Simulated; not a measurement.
# Phonon-limited resistivity of LaNiO3 (R-3c)

Wanted: the electron–phonon coupling λ, α²F(ω) and the phonon-limited resistivity of LaNiO3 (R-3c), on meshes from cheap to dear.

Method: DFT PBEsol, scalar-relativistic, plane waves, PAW.

Experimental background.

“Antiferromagnetic correlations in the metallic strongly correlated transition metal oxide LaNiO3” (2017, arxiv:1705.02589) reports for LaNiO3, by low-temperature specific heat (floating zone crystal, twinned): Sommerfeld coefficient γ (electronic specific heat coefficient) 17 mJ/(mol K²).

## (1) Starting point

Symmetry: R-3c, No. 167, trigonal system. Conventional cell: a = 5.454 Å, b = 5.454 Å, c = 13.106 Å, α = 90.00°, β = 90.00°, γ = 120.00°. Nearest to La lie 12 O at 2.47 to 2.98 Å. Ni has 6 O at 1.93 Å nearest. O has 2 Ni at 1.93 Å and 4 La at 2.47 to 2.98 Å nearest. Farther neighbours and most contacts between anions are not listed.

## (2) Relaxing cell and atoms

The structure is brought to rest under this functional.

The input, input.yaml:

```yaml
crystal:
  lattice:
    - [2.7268, 1.574318714, 4.3687333333]
    - [-2.7268, 1.574318714, 4.3687333333]
    - [0.0, -3.1486374281, 4.3687333333]
  atoms:
    - { symbol: La, position: [0.25, 0.25, 0.25] }
    - { symbol: La, position: [0.75, 0.75, 0.75] }
    - { symbol: Ni, position: [0.0, 0.0, 0.0], spin: 0.27 }
    - { symbol: Ni, position: [0.5, 0.5, 0.5], spin: 0.27 }
    - { symbol: O, position: [0.7967, 0.7033, 0.25] }
    - { symbol: O, position: [0.25, 0.7967, 0.7033] }
    - { symbol: O, position: [0.7033, 0.25, 0.7967] }
    - { symbol: O, position: [0.2033, 0.2967, 0.75] }
    - { symbol: O, position: [0.75, 0.2033, 0.2967] }
    - { symbol: O, position: [0.2967, 0.75, 0.2033] }
kpoints:
  mp_grid: { grid: [6, 6, 6] }
hamiltonian:
  xc: pbesol
scf:
  occupations: { method: gaussian, width: 0.1 }
output:
  forces: true
  stress: true
  eigenvalues: true
  populations: true
magnetization:
  spin_polarized: true
relax:
  adjacent_minimum: "off"
  f_tol: 0.005
  max_steps: 80
  cell: { stress_tol: 0.05 }
```

Launch:

```sh
$ dft run input.yaml --threads 16 --pin off --max-ram 61440MiB --backend cuda --events-out ev --progress --plain --runs-dir out
```

Numbers of over 12 decimals in the logs are rounded to 6 here.

Output:

```text
La: projections on atomic orbitals take those of the free atom [Kr 4d10] 4f0 5s2 5p6 5d1 6s2, of charge +0.00 (hamiltonian.pseudopotentials.projection_atoms); the dataset's partial waves leave at most 1.9e-5 of an orbital's norm unspanned inside its sphere
Engine: dft, aarch64-unknown-linux-gnu
Pseudopotentials: kind: paw
Pseudopotential: La, paw, valence charge 11, recommended cutoff 420 eV (normal), La.paw
Pseudopotential: Ni, paw, valence charge 18, recommended cutoff 420 eV (normal), Ni.paw
Pseudopotential: O, paw, valence charge 6, recommended cutoff 420 eV (normal), O.paw
Functional definition: PBEsol
  exchange = pbesol_x
  correlation = pbesol_c
[...]
Crystal: 10 atoms, lattice volume = 112.526 Å³
Basis set: ecut = 420 eV, 2175 PW (Γ), exchange–correlation on 72×72×72 points (8 copies of the dense FFT grid, shifted against one another)
Bands: 58, of which v1, the nominal top of the filled ones, is band 47 counted from 1 (46 counted from 0)
Symmetry: 12 space group operations
Space group: R-3c (ITA 167), of the structure as read, at distance tolerance 4.8e-5 Å
Magnetic group: BNS 167.103 (UNI 1333), of the structure as read, at distance tolerance 4.8e-5 Å
k-points: 32 of 216
Non-local potential: La, projectors of the file, l = 0: 3, l = 1: 2, l = 2: 2, l = 3: 3
Non-local potential: Ni, projectors of the file, l = 0: 3, l = 1: 2, l = 2: 3, l = 3: 1
Non-local potential: O, projectors of the file, l = 0: 2, l = 1: 2, l = 2: 1
PAW form: soft (Blöchl's): semilocal exchange-correlation on the pseudo side does not see the compensation charge
PAW frozen core: La, regenerated for the run's functional, and the local potential with it (the file was generated under x = pbe(κ = 0.804, μ = 0.219515), c = pbe(β = 0.066725))
PAW frozen core: Ni, regenerated for the run's functional, and the local potential with it (the file was generated under x = pbe(κ = 0.804, μ = 0.219515), c = pbe(β = 0.066725))
PAW frozen core: O, regenerated for the run's functional, and the local potential with it (the file was generated under x = pbe(κ = 0.804, μ = 0.219515), c = pbe(β = 0.066725))
PAW one-centre angular grid: La, 590 points (default); XC on 64 Gauss nodes
PAW one-centre angular grid: Ni, 590 points (default); XC on 64 Gauss nodes
PAW one-centre angular grid: O, 110 points (default); XC on 64 Gauss nodes
Initial density: superposition of atomic densities (chi_scale 0.1, normalization cell, long waves kept (reshape's long-wave potential 0.00 eV rms))
Starting moments: Σ|m| = 0.54 μB on 2 of 10 sites
Initial wavefunctions: pseudopotential atomic-orbital guess
[...]
Functional: x = pbesol(κ = 0.804, μ = 0.123457), c = pbesol(β = 0.046)
SCF iter   1: F=—  HF=-27303.088434 eV  |F-HF|=—  |Δ(HF+E_count)|=         —  Δρ=5.51e-2 (↑5.21e-2 ↓5.51e-2)  dr2=8.28e0  dr2_m=1.74e-2  M=0.552 μB ∫|m|=0.560 μB  β_m=0.30  ethr=3.10e-3  ⟨swp⟩=3.0  Hψ=13504  notcnv=0
Mixer restart at iter 1: flushing history
preconditioner: auto → Kerker (q_TF=auto, 2.648 Å⁻¹)  [metal: Δε(μ)=0.013 eV  Ē_g=9.151 eV  σ=0.100 eV  W_gap=0.07  n_scr=26 (ndim 8)  ℏωp=30.1 eV  f_vac=0.000  D(μ)=3.19/eV (n_scr^D=14)]
spin=Collinear: Kerker preconditioning applied to the charge; magnetization (m = ρ↑ − ρ↓) channel mixes plain (no charge-response kernel on spin).
SCF iter   2: F=—  HF=-27303.655177 eV  |F-HF|=—  |Δ(HF+E_count)|=   5.67e-1  Δρ=3.06e-2 (↑2.72e-2 ↓3.06e-2)  dr2=1.71e0  dr2_m=1.48e-2  M=0.602 μB ∫|m|=0.607 μB  β_m=0.41  ethr=3.10e-3  ⟨swp⟩=2.9  Hψ=6514  notcnv=0  defer=256
[...]
SCF iter   5: F=—  HF=-27304.653235 eV  |F-HF|=—  |Δ(HF+E_count)|=         —  Δρ=2.85e-3 (↑1.98e-3 ↓2.85e-3)  dr2=2.14e-2  dr2_m=4.90e-4  M=0.617 μB ∫|m|=0.631 μB  β_m=0.54  ethr=5.77e-5  ⟨swp⟩=2.8  Hψ=7512  notcnv=0  defer=256
Mixer restart at iter 5: flushing history
SCF iter   6: F=—  HF=-27304.653166 eV  |F-HF|=—  |Δ(HF+E_count)|=   6.90e-5  Δρ=1.91e-3 (↑1.91e-3 ↓1.73e-3)  dr2=7.06e-3  dr2_m=3.40e-5  M=0.624 μB ∫|m|=0.638 μB  β_m=0.59  ethr=2.27e-5  ⟨swp⟩=2.2  Hψ=5332  notcnv=0  defer=256
[...]
SCF 1 converged in 14 iterations: F = -27304.652585 eV  dr2 = 4.65e-9
[...]
SCF 2 converged in 11 iterations: F = -27304.724147 eV  dr2 = 1.30e-8
[...]
SCF 3 converged in 7 iterations: F = -27304.723932 eV  dr2 = 1.53e-8
[...]
SCF 4 converged in 10 iterations: F = -27304.724415 eV  dr2 = 6.38e-10
[...]
SCF 5 converged in 9 iterations: F = -27304.724378 eV  dr2 = 1.35e-10
[...]
SCF 6 converged in 10 iterations: F = -27304.712717 eV  dr2 = 1.69e-12
[...]
SCF 7 converged in 9 iterations: F = -27304.713247 eV  dr2 = 4.16e-9
[...]
SCF 8 converged in 6 iterations: F = -27304.712774 eV  dr2 = 9.86e-11
[...]
SCF converged after 6 iterations
[...]
atom   1  La     0.00000000     0.00000000     0.00000000
  atom   2  La    -0.00000000     0.00000000    -0.00000000
  atom   3  Ni     0.00000000     0.00000000     0.00000000
  atom   4  Ni     0.00000000     0.00000000     0.00000000
  atom   5  O     -0.00008687     0.00000000     0.00000000
  atom   6  O      0.00004343    -0.00007523    -0.00000000
  atom   7  O      0.00004343     0.00007523     0.00000000
  atom   8  O      0.00008687    -0.00000000     0.00000000
  atom   9  O     -0.00004343     0.00007523     0.00000000
  atom  10  O     -0.00004343    -0.00007523    -0.00000000
  max |Σ_I F_I| component: 4.75e-18 eV/Å
--- Stress (GPa, compression-positive) ---
       -0.007490      -0.000000       0.000000
       -0.000000      -0.007490      -0.000000
        0.000000      -0.000000      -0.006195
  P = ⅓ Tr σ = -0.0071 GPa (-0.071 kbar)
--- Band table (eV; the first three rows and the last of 64) ---
  k-point 0 ↑: bands = [... 43 lower, 12.4240, 12.4240, 13.2834, 13.3318, 13.3318, 16.0899, 16.0899, 16.8524, ... 7 higher]
  k-point 1 ↑: bands = [... 43 lower, 12.8155, 12.9418, 13.1777, 13.2620, 13.2971, 15.8327, 15.8445, 17.0176, ... 7 higher]
  k-point 2 ↑: bands = [... 43 lower, 12.8582, 12.9588, 12.9761, 13.6609, 13.7597, 15.2202, 15.2564, 17.2798, ... 7 higher]
  k-point 31 ↓: bands = [... 43 lower, 12.8328, 12.8328, 12.8328, 14.6823, 14.6823, 14.6823, 14.6823, 17.4935, ... 7 higher]
--- Relaxed structure (6 steps of the walk, 6 accepted, 2 SCFs on fresh bases) ---
  F+E_penalty+E_count = -27304.71277366 eV   max|allowed force component| = 8.687e-5 eV/Å   (the final SCF, on the basis selected at the relaxed cell)
  cell:  # Å, volume = 109.4445 Å³
    - [2.706537, 1.562620, 4.312960]
    - [-2.706537, 1.562620, 4.312960]
    - [0, -3.125240, 4.312960]
  atoms:
    - { symbol: La, position: [0.25, 0.25, 0.250000] }
    - { symbol: La, position: [0.750000, 0.750000, 0.75] }
    - { symbol: Ni, position: [-2.9181493456397992e-19, 2.091733070850856e-19, 0] }
    - { symbol: Ni, position: [0.5, 0.5, 0.500000] }
    - { symbol: O, position: [0.799709, 0.700291, 0.250000] }
    - { symbol: O, position: [0.250000, 0.799709, 0.700291] }
    - { symbol: O, position: [0.700291, 0.250000, 0.799709] }
    - { symbol: O, position: [0.200291, 0.299709, 0.75] }
    - { symbol: O, position: [0.75, 0.200291, 0.299709] }
    - { symbol: O, position: [0.299709, 0.750000, 0.200291] }
--- Löwdin populations: 10 sites ---
  site symbol       q [e]    m [muB]
     0     La     10.2027     0.0001
     1     La     10.2027     0.0001
     2     Ni     16.8045     0.2554
     3     Ni     16.8045     0.2554
     4      O      6.6139     0.0238
     5      O      6.6139     0.0238
     6      O      6.6139     0.0238
     7      O      6.6139     0.0238
     8      O      6.6139     0.0238
     9      O      6.6139     0.0238
  spilling = 0.003216 (of n_electrons = 94.000000)
```

The job ended after 11 s (1 × NVIDIA GB200 with 16 threads of Arm Neoverse V2, shared host; peak memory 1.2 GiB; 38 s of CPU time).

The steps of the relaxation:

```csv
step,energy less that of the first step (eV),largest force component (eV/Å),pressure (GPa),volume (Å³)
1,0.0000,0.0892,-5.59,112.53
2,-0.0716,0.0125,0.12,109.53
3,-0.0713,0.0083,-0.07,109.62
4,-0.0718,0.0042,0.00,109.53
5,-0.0718,0.0001,0.00,109.55
6,-0.0601,0.0003,-0.19,109.55
7,-0.0607,0.0001,0.00,109.44
8,-0.0602,0.0001,-0.01,109.44
```

The log counts 2 steps on a newly chosen plane-wave basis, not all of them marked here; energy and pressure can jump at such steps.

Forces are held to the 12 operations that the run works with; a distortion that breaks them can't arise in this run.

```csv
"conventional cell, symmetrised",before,after,change
a (Å),5.454,5.413,-0.7 %
b (Å),5.454,5.413,-0.7 %
c (Å),13.106,12.939,-1.3 %
volume (Å³/atom),11.25,10.94,-2.7 %
```

The atoms that moved most (Å, as changes of fractional coordinates times the final cell):

```csv
atom,dx,dy,dz,length
O10,0.008,0.014,0.000,0.016
O6,-0.008,0.014,0.000,0.016
O7,-0.008,-0.014,0.000,0.016
O8,-0.016,0.000,0.000,0.016
O9,0.008,-0.014,0.000,0.016
O5,0.016,0.000,0.000,0.016
```

This step gave:

```yaml
magnetization: 0.6561 μB
absolute_magnetization: 0.6707 μB
pressure: -0.007059 GPa
volume_per_atom: 10.94 Å³/atom
metallic_on_mesh: yes
gap_on_the_k_mesh: 0 eV
```

The largest force is now 8.7e-5 eV/Å and the largest stress component 0.0075 GPa.

## (3) Tight relaxation

No force is left; the cell is relaxed once more with another smearing and tight thresholds.

The input, input.yaml:

```yaml
crystal:
  lattice:
    - [2.7065374204, 1.5626201082, 4.3129595162]
    - [-2.7065374204, 1.5626201082, 4.3129595162]
    - [0.0, -3.1252402165, 4.3129595162]
  atoms:
    - { symbol: La, position: [0.25, 0.25, 0.25] }
    - { symbol: La, position: [0.75, 0.75, 0.75] }
    - { symbol: Ni, position: [0.0, 0.0, 0.0], spin: 0.29 }
    - { symbol: Ni, position: [0.5, 0.5, 0.5], spin: 0.29 }
    - { symbol: O, position: [0.7997094228, 0.7002905772, 0.25] }
    - { symbol: O, position: [0.25, 0.7997094228, 0.7002905772] }
    - { symbol: O, position: [0.7002905772, 0.25, 0.7997094228] }
    - { symbol: O, position: [0.2002905772, 0.2997094228, 0.75] }
    - { symbol: O, position: [0.75, 0.2002905772, 0.2997094228] }
    - { symbol: O, position: [0.2997094228, 0.75, 0.2002905772] }
kpoints:
  mp_grid: { grid: [6, 6, 6] }
hamiltonian:
  xc: pbesol
scf:
  occupations: { method: gaussian, width: 0.15 }
output:
  forces: true
  stress: true
  eigenvalues: true
  populations: true
magnetization:
  spin_polarized: true
relax:
  adjacent_minimum: "off"
  f_tol: 0.001
  max_steps: 60
  cell: { stress_tol: 0.01 }
```

Output:

```text
[the first part of the log is left out]
[...]
--- Relaxed structure (5 steps of the walk, 4 accepted, 2 SCFs on fresh bases) ---
[...]
cell:  # Å, volume = 109.4237 Å³
    - [2.706096, 1.562365, 4.313545]
    - [-2.706096, 1.562365, 4.313545]
    - [0, -3.124731, 4.313545]
  atoms:
    - { symbol: La, position: [0.25, 0.25, 0.250000] }
    - { symbol: La, position: [0.75, 0.75, 0.750000] }
    - { symbol: Ni, position: [0, 0, 0] }
    - { symbol: Ni, position: [0.5, 0.5, 0.500000] }
[...]
- { symbol: O, position: [0.200593, 0.299407, 0.750000] }
    - { symbol: O, position: [0.75, 0.200593, 0.299407] }
    - { symbol: O, position: [0.299407, 0.75, 0.200593] }
--- Löwdin populations: 10 sites ---
  site symbol       q [e]    m [muB]
     0     La     10.2022     0.0003
     1     La     10.2022     0.0003
     2     Ni     16.8057     0.2063
     3     Ni     16.8057     0.2063
     4      O      6.6137     0.0191
     5      O      6.6137     0.0191
     6      O      6.6137     0.0191
     7      O      6.6137     0.0191
     8      O      6.6137     0.0191
     9      O      6.6137     0.0191
  spilling = 0.003214 (of n_electrons = 94.000000)
```

Wall time 9.5 s (1 × NVIDIA GB200 with 16 threads); peak memory 1.2 GiB; 36 s of CPU time.

Little changed from the start: no atom moved by 0.005 Å and no cell edge by 0.1 %.

This step gave:

```yaml
magnetization: 0.5294 μB
absolute_magnetization: 0.5415 μB
pressure: -3.51e-4 GPa
```

The largest force is now 1.5e-5 eV/Å and the largest stress component 0.0014 GPa, small enough for phonons.

[end of part 1 of 2]

[Logs are printed without paths, hosts, clocks, repeated set-up lines and the standing remarks that a program may print on its own settings, such as how far it seeks lower states.]

[Hosts, paths, dates, database ids (printed as entryN), source tags and the programs' standing remarks are cut or masked in the printed files.]
